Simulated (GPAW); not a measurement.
# MgI2: what the settings do to the optical spectrum

How far do the settings move the optical read-outs of MgI2? The cell comes from an older database entry, whose edges can differ from later determinations, mostly by under a per cent.

Main program and level: GPAW 26.7.0; DFT, PBE, plane-wave PAW (GPAW data sets), scalar-relativistic, RPA, optical limit.

The database entry behind the starting cell has ideal inner coordinates that were not refined, so it need not match the best structure at ambient conditions.

## 1. The starting structure

It takes space group P-3m1 (No. 164, trigonal). Conventional cell: a = 4.140 Å, b = 4.140 Å, c = 6.880 Å, α = 90.00°, β = 90.00°, γ = 120.00°. Nearest to I lie 3 Mg at 2.94 Å. Nearest to Mg lie 6 I at 2.94 Å. Farther neighbours and most contacts between anions are not listed.

Coordinates:

```cif
data_structure
_symmetry_space_group_name_H-M 'P-3m1'
_symmetry_Int_Tables_number 164
_cell_length_a 4.1400
_cell_length_b 4.1400
_cell_length_c 6.8800
_cell_angle_alpha 90.000
_cell_angle_beta 90.000
_cell_angle_gamma 120.000
_cell_volume 102.12
loop_
_atom_site_label
_atom_site_type_symbol
_atom_site_symmetry_multiplicity
_atom_site_Wyckoff_symbol
_atom_site_fract_x
_atom_site_fract_y
_atom_site_fract_z
_atom_site_occupancy
I1 I 2 d 0.66667 0.33333 0.75000 1
Mg1 Mg 1 a 0.00000 0.00000 0.00000 1
```

## 2. Bands for the response

The response needs many more empty bands than the density does.

This step: DFT, PBE, plane-wave PAW (GPAW data sets), scalar-relativistic, bands at fixed density (GPAW 26.7.0).

nscf.py

```python
from ase.dft.bandgap import bandgap
from gpaw import GPAW, FermiDirac

calc = GPAW('gs.gpw').fixed_density(kpts={'size': (9, 9, 5), 'gamma': True}, nbands=91, convergence={'bands': 85},
                                    occupations=FermiDirac(0.001), txt='nscf.txt')
print('gap (eV)', bandgap(calc, output=None)[0])
print('direct gap (eV)', bandgap(calc, direct=True, output=None)[0])
print('top band over the Fermi level (eV)', min(calc.get_eigenvalues(kpt=k)[84] for k in range(len(calc.get_ibz_k_points()))) - calc.get_fermi_level())
calc.write('full.gpw', mode='all')
```

Run with:

```
OMP_NUM_THREADS=1 python nscf.py
```

Numbers of over 12 decimals in the logs are rounded to 6 here.

What it wrote:

```text
Diagonalizing LCAO Hamiltonian
Converting LCAO to pw mode
convergence criteria:
- Maximum integral of absolute [eigenst]ate change: 4e-08 eV^2 / valence electron
maximum number of iterations: 150

SCF iterations
|iter     |      energy | eigst |  dens |
|iter:   1||             | +4.06 |       |
|iter:   2||             | +2.87 |       |
|iter:   3||             | +1.92 |       |
[...]
|iter:  18||             | -7.00 |       |
|iter:  19||             | -7.23 |       |
|iter:  20||             | -7.42c|       |
SCF steps: 20
  __  _  _
 | _ |_)|_||  |
 |__||  | ||/\| - 26.7.0

Versions:
  Python: 3.12.14
  ASE:    3.29.0
  Numpy:  2.5.5
  Scipy:  1.18.1
  Libxc:  7.0.0

Input parameters:
  mode=PW(ecut=500.0),
  convergence={'bands': 85},
  gpts=array([24, 24, 36]),
  kpts=MonkhorstPack(size=(9, 9, 5), gamma=True),
  maxiter=150,
  nbands=91,
  occupations=Occupations(name='fermi-dirac', width=0.001, fixmagmom=False),
  parallel={},
  xc=XC(name='PBE')

--- standard output ---
gap (eV) 3.483435
direct gap (eV) 3.655885
top band over the Fermi level (eV) 39.610511
```

Elapsed: 5.9 min, on 1 thread of Arm Neoverse V2, shared host; peak memory 0.38 GiB.

Read-outs, printed or worked out from the files:

```
gap on the k-mesh      : 3.483 eV
direct gap on the mesh : 3.656 eV
```

## 3. Dielectric function, RPA

Transitions between filled and empty bands, summed over the zone, give the optical response, so mesh, band count and broadening shape it.

The induced potential is part of this response.

This step: DFT, PBE, plane-wave PAW (GPAW data sets), scalar-relativistic, RPA, optical limit (GPAW 26.7.0).

df.py

```python
from gpaw.response.df import DielectricFunction

df = DielectricFunction('full.gpw', frequencies={'type': 'nonlinear', 'domega0': 0.03, 'omega2': 8},
                        ecut=50,
                        eta=0.15,
                        nbands=85,
                        txt='df.txt')
for direction in ['x', 'z']:
    df.get_dielectric_function(xc='RPA', direction=direction, filename=f'df_{direction}.csv')
```

Run with:

```
OMP_NUM_THREADS=1 python df.py
```

What it wrote:

```text
Using integrator: PointIntegrator
NonLinearFrequencyDescriptor(from 0.000 to 120.724 eV, 556 points)
Nonperiodic BCs:  [False False False]
Using integrator: PointIntegrator
NonLinearFrequencyDescriptor(from 0.000 to 120.724 eV, 556 points)
Nonperiodic BCs:  [False False False]

Calculating chi0 body with:
    Ground state adapter containing:
    Number of spins: 1
    Number of kpoints: 405
    Number of irreducible kpoints: 50
    Number of completely occupied states: 12
    Number of partially occupied states: 12

    Linear response parametrization:
    q_c: [0.0, 0.0, 0.0]
[...]
Calculating chi0 optical extensions with:
    Ground state adapter containing:
    Number of spins: 1
    Number of kpoints: 405
    Number of irreducible kpoints: 50
    Number of completely occupied states: 12
    Number of partially occupied states: 12

    Linear response parametrization:
    Number of frequency points: 556
    Planewave cutoff: 50.0
    Number of bands: 85
    Number of planewaves: 97
    Broadening (eta): 0.15
Integrating chi0 head and wings.

Symmetries of q_c:
    Direct symmetries (Uq -> q): 12
    Indirect symmetries (TUq -> q): 0
In total 12 allowed symmetries.

50 groups of equivalent kpoints. 87.654321% reduction.

Integral kind: spectral function wings
```

The job ended after 37 s (1 thread; peak memory 0.47 GiB).

Numbers from this step:

```
electronic dielectric constant ε∞, mean over x, y and z (by symmetry where fewer were run) : 4.023
main peak of Im epsilon, first axis                                                        : 6.494 eV
```

Values under the direct gap are tails of Lorentzian lines. Table of Im ε by photon energy; read off at these points:

| photon energy (eV) | E ∥ x | E ∥ z |
| --- | --- | --- |
| 0.00 | 0 | 0 |
| 0.50 | 0.0114 | 0.00883 |
| 1.00 | 0.0240 | 0.0185 |
| 1.50 | 0.0391 | 0.0300 |
| 2.00 | 0.0595 | 0.0454 |
| 2.50 | 0.0903 | 0.0683 |
| 3.00 | 0.147 | 0.111 |
| 3.50 | 0.357 | 0.256 |
| 4.00 | 0.996 | 0.652 |
| 4.50 | 2.47 | 2.21 |
| 5.00 | 4.77 | 2.42 |
| 5.50 | 5.82 | 2.08 |
| 5.61 | 6.15 | 2.49 |
| 6.00 | 5.54 | 4.70 |
| 6.28 | 6.18 | 5.75 |
| 6.50 | 6.29 | 5.54 |
| 7.00 | 5.62 | 5.28 |
| 7.50 | 5.53 | 4.26 |
| 8.00 | 5.24 | 4.60 |
| 8.50 | 3.99 | 5.15 |
| 9.00 | 2.84 | 4.80 |
| 9.50 | 2.37 | 3.96 |
| 10.00 | 2.26 | 3.21 |
| 10.50 | 1.81 | 2.43 |
| 11.00 | 1.74 | 1.90 |
| 11.50 | 1.48 | 1.83 |
| 12.00 | 1.27 | 1.05 |
| 12.50 | 1.06 | 0.998 |
| 13.00 | 1.00 | 0.909 |
| 13.50 | 0.805 | 0.953 |

The Im ε (E ∥ x) has its highest peak at 6.49 eV. 

## 4. Scissors of 0.4 eV

The gap is opened by hand; the transitions move up and the static response falls.

Changes to df.py since step 3:

```diff
@@ -6,2 +6,3 @@
                         nbands=85,
+                        eshift=0.4,
                         txt='df.txt')
```

Run with:

```
OMP_NUM_THREADS=1 python df.py
```

What it wrote:

```text
Using integrator: PointIntegrator
NonLinearFrequencyDescriptor(from 0.000 to 120.724 eV, 556 points)
Nonperiodic BCs:  [False False False]
Using integrator: PointIntegrator
NonLinearFrequencyDescriptor(from 0.000 to 120.724 eV, 556 points)
Nonperiodic BCs:  [False False False]

Calculating chi0 body with:
    Ground state adapter containing:
    Number of spins: 1
    Number of kpoints: 405
    Number of irreducible kpoints: 50
    Number of completely occupied states: 12
    Number of partially occupied states: 12

    Linear response parametrization:
    q_c: [0.0, 0.0, 0.0]
[...]
Calculating chi0 optical extensions with:
    Ground state adapter containing:
    Number of spins: 1
    Number of kpoints: 405
    Number of irreducible kpoints: 50
    Number of completely occupied states: 12
    Number of partially occupied states: 12

    Linear response parametrization:
    Number of frequency points: 556
    Planewave cutoff: 50.0
    Number of bands: 85
    Number of planewaves: 97
    Broadening (eta): 0.15
Integrating chi0 head and wings.

Symmetries of q_c:
    Direct symmetries (Uq -> q): 12
    Indirect symmetries (TUq -> q): 0
In total 12 allowed symmetries.

50 groups of equivalent kpoints. 87.654321% reduction.

Integral kind: spectral function wings
```

Elapsed: 37 s, on 1 thread; peak memory 0.47 GiB.

Read-outs, printed or worked out from the files:

```
electronic dielectric constant ε∞, mean over x, y and z (by symmetry where fewer were run) : 3.871
main peak of Im epsilon, first axis                                                        : 6.893 eV
```

The runs together, line E ∥ x. The Im ε, E ∥ x by photon energy; read off at these points:

| photon energy (eV) | base run | scissors of 0.4 eV |
| --- | --- | --- |
| 0.00 | 0 | 0 |
| 0.50 | 0.0114 | 0.00936 |
| 1.00 | 0.0240 | 0.0195 |
| 1.50 | 0.0391 | 0.0314 |
| 2.00 | 0.0595 | 0.0466 |
| 2.50 | 0.0903 | 0.0679 |
| 3.00 | 0.147 | 0.102 |
| 3.50 | 0.357 | 0.169 |
| 4.00 | 0.996 | 0.484 |
| 4.50 | 2.47 | 1.34 |
| 5.00 | 4.77 | 3.07 |
| 5.50 | 5.82 | 5.13 |
| 5.61 | 6.15 | 5.58 |
| 6.00 | 5.54 | 6.15 |
| 6.50 | 6.29 | 5.57 |
| 6.87 | 5.90 | 6.30 |
| 7.00 | 5.62 | 6.14 |
| 7.50 | 5.53 | 5.39 |
| 8.00 | 5.24 | 5.42 |
| 8.50 | 3.99 | 5.02 |
| 9.00 | 2.84 | 3.71 |
| 9.50 | 2.37 | 2.77 |
| 10.00 | 2.26 | 2.39 |
| 10.50 | 1.81 | 2.18 |
| 11.00 | 1.74 | 1.77 |
| 11.50 | 1.48 | 1.72 |
| 12.00 | 1.27 | 1.49 |
| 12.50 | 1.06 | 1.26 |
| 13.00 | 1.00 | 1.05 |
| 13.50 | 0.805 | 0.999 |

ε∞ goes from 4.02 to 3.87 and the main peak goes from 6.49 to 6.89 eV, at about the same cost with the bands' step included (this step alone took 37 s, against 37 s).

The Im ε, E ∥ x (base run) has its highest peak at 6.49 eV. 

## 5. Scissors of 0.8 eV

A scissors shift moves all empty bands up rigidly, as a cheap stand-in for the quasiparticle correction.

Changes to df.py since step 4:

```diff
@@ -6,3 +6,3 @@
                         nbands=85,
-                        eshift=0.4,
+                        eshift=0.8,
                         txt='df.txt')
```

Run with:

```
OMP_NUM_THREADS=1 python df.py
```

What it wrote:

```text
Using integrator: PointIntegrator
NonLinearFrequencyDescriptor(from 0.000 to 120.724 eV, 556 points)
Nonperiodic BCs:  [False False False]
Using integrator: PointIntegrator
NonLinearFrequencyDescriptor(from 0.000 to 120.724 eV, 556 points)
Nonperiodic BCs:  [False False False]

Calculating chi0 body with:
    Ground state adapter containing:
    Number of spins: 1
    Number of kpoints: 405
    Number of irreducible kpoints: 50
    Number of completely occupied states: 12
    Number of partially occupied states: 12

    Linear response parametrization:
    q_c: [0.0, 0.0, 0.0]
[...]
Calculating chi0 optical extensions with:
    Ground state adapter containing:
    Number of spins: 1
    Number of kpoints: 405
    Number of irreducible kpoints: 50
    Number of completely occupied states: 12
    Number of partially occupied states: 12

    Linear response parametrization:
    Number of frequency points: 556
    Planewave cutoff: 50.0
    Number of bands: 85
    Number of planewaves: 97
    Broadening (eta): 0.15
Integrating chi0 head and wings.

Symmetries of q_c:
    Direct symmetries (Uq -> q): 12
    Indirect symmetries (TUq -> q): 0
In total 12 allowed symmetries.

50 groups of equivalent kpoints. 87.654321% reduction.

Integral kind: spectral function wings
```

Elapsed: 40 s, on 1 thread; peak memory 0.47 GiB.

Numbers from this step:

| Property | Result |
| --- | --- |
| electronic dielectric constant ε∞, mean over x, y and z (by symmetry where fewer were run) | 3.734 |
| main peak of Im epsilon, first axis | 7.298 eV |

The runs together, line E ∥ x. Table of Im ε, E ∥ x by photon energy; read off at these points:

| photon energy (eV) | base run | scissors of 0.8 eV |
| --- | --- | --- |
| 0.00 | 0 | 0 |
| 0.50 | 0.0114 | 0.00779 |
| 1.00 | 0.0240 | 0.0161 |
| 1.50 | 0.0391 | 0.0257 |
| 2.00 | 0.0595 | 0.0375 |
| 2.50 | 0.0903 | 0.0531 |
| 3.00 | 0.147 | 0.0758 |
| 3.50 | 0.357 | 0.113 |
| 4.00 | 0.996 | 0.195 |
| 4.50 | 2.47 | 0.560 |
| 5.00 | 4.77 | 1.51 |
| 5.50 | 5.82 | 3.61 |
| 5.61 | 6.15 | 4.00 |
| 6.00 | 5.54 | 5.55 |
| 6.50 | 6.29 | 6.05 |
| 7.00 | 5.62 | 5.98 |
| 7.32 | 5.73 | 6.31 |
| 7.50 | 5.53 | 5.96 |
| 8.00 | 5.24 | 5.53 |
| 8.50 | 3.99 | 5.44 |
| 9.00 | 2.84 | 4.83 |
| 9.50 | 2.37 | 3.50 |
| 10.00 | 2.26 | 2.70 |
| 10.50 | 1.81 | 2.44 |
| 11.00 | 1.74 | 2.14 |
| 11.50 | 1.48 | 1.78 |
| 12.00 | 1.27 | 1.70 |
| 12.50 | 1.06 | 1.47 |
| 13.00 | 1.00 | 1.20 |
| 13.50 | 0.805 | 1.02 |

ε∞ goes from 4.02 to 3.73 and the main peak goes from 6.49 to 7.30 eV, at about the same cost with the bands' step included (this step alone took 40 s, against 37 s).

The Im ε, E ∥ x (base run) has its highest peak at 6.49 eV. 

## 6. Scissors of 1.2 eV

Changes to df.py since step 5:

```diff
@@ -6,3 +6,3 @@
                         nbands=85,
-                        eshift=0.8,
+                        eshift=1.2,
                         txt='df.txt')
```

Run with:

```
OMP_NUM_THREADS=1 python df.py
```

What it wrote:

```text
Using integrator: PointIntegrator
NonLinearFrequencyDescriptor(from 0.000 to 120.724 eV, 556 points)
Nonperiodic BCs:  [False False False]
Using integrator: PointIntegrator
NonLinearFrequencyDescriptor(from 0.000 to 120.724 eV, 556 points)
Nonperiodic BCs:  [False False False]

Calculating chi0 body with:
    Ground state adapter containing:
    Number of spins: 1
    Number of kpoints: 405
    Number of irreducible kpoints: 50
    Number of completely occupied states: 12
    Number of partially occupied states: 12

    Linear response parametrization:
    q_c: [0.0, 0.0, 0.0]
[...]
Calculating chi0 optical extensions with:
    Ground state adapter containing:
    Number of spins: 1
    Number of kpoints: 405
    Number of irreducible kpoints: 50
    Number of completely occupied states: 12
    Number of partially occupied states: 12

    Linear response parametrization:
    Number of frequency points: 556
    Planewave cutoff: 50.0
    Number of bands: 85
    Number of planewaves: 97
    Broadening (eta): 0.15
Integrating chi0 head and wings.

Symmetries of q_c:
    Direct symmetries (Uq -> q): 12
    Indirect symmetries (TUq -> q): 0
In total 12 allowed symmetries.

50 groups of equivalent kpoints. 87.654321% reduction.

Integral kind: spectral function wings
```

Wall time 38 s (1 thread); peak memory 0.47 GiB.

Numbers from this step:

| Item | Value |
| --- | --- |
| electronic dielectric constant ε∞, mean over x, y and z (by symmetry where fewer were run) | 3.612 |
| main peak of Im epsilon, first axis | 7.693 eV |

The runs together, line E ∥ x. The Im ε, E ∥ x by photon energy; read off at these points:

| photon energy (eV) | base run | scissors of 1.2 eV |
| --- | --- | --- |
| 0.00 | 0 | 0 |
| 0.50 | 0.0114 | 0.00656 |
| 1.00 | 0.0240 | 0.0135 |
| 1.50 | 0.0391 | 0.0214 |
| 2.00 | 0.0595 | 0.0308 |
| 2.50 | 0.0903 | 0.0428 |
| 3.00 | 0.147 | 0.0592 |
| 3.50 | 0.357 | 0.0837 |
| 4.00 | 0.996 | 0.126 |
| 4.50 | 2.47 | 0.230 |
| 5.00 | 4.77 | 0.591 |
| 5.50 | 5.82 | 1.56 |
| 5.61 | 6.15 | 1.94 |
| 6.00 | 5.54 | 3.97 |
| 6.50 | 6.29 | 5.50 |
| 7.00 | 5.62 | 6.00 |
| 7.50 | 5.53 | 6.24 |
| 7.67 | 5.39 | 6.32 |
| 8.00 | 5.24 | 5.93 |
| 8.50 | 3.99 | 5.75 |
| 9.00 | 2.84 | 5.47 |
| 9.50 | 2.37 | 4.64 |
| 10.00 | 2.26 | 3.28 |
| 10.50 | 1.81 | 2.65 |
| 11.00 | 1.74 | 2.46 |
| 11.50 | 1.48 | 2.05 |
| 12.00 | 1.27 | 1.85 |
| 12.50 | 1.06 | 1.60 |
| 13.00 | 1.00 | 1.41 |
| 13.50 | 0.805 | 1.15 |

ε∞ goes from 4.02 to 3.61 and the main peak goes from 6.49 to 7.69 eV, at about the same cost with the bands' step included (this step alone took 38 s, against 37 s).

The Im ε, E ∥ x (base run) has its highest peak at 6.49 eV. 

(Part 1 of 2 ends here.)

[Machine, clock and banner lines and Python warnings are left out of the logs.]

[Logs are printed without paths, hosts, clocks, repeated set-up lines and the standing remarks that a program may print on its own settings, such as how far it seeks lower states.]

[Hosts, paths, dates, database ids (printed as entryN), source tags and the programs' standing remarks are cut or masked in the printed files.]
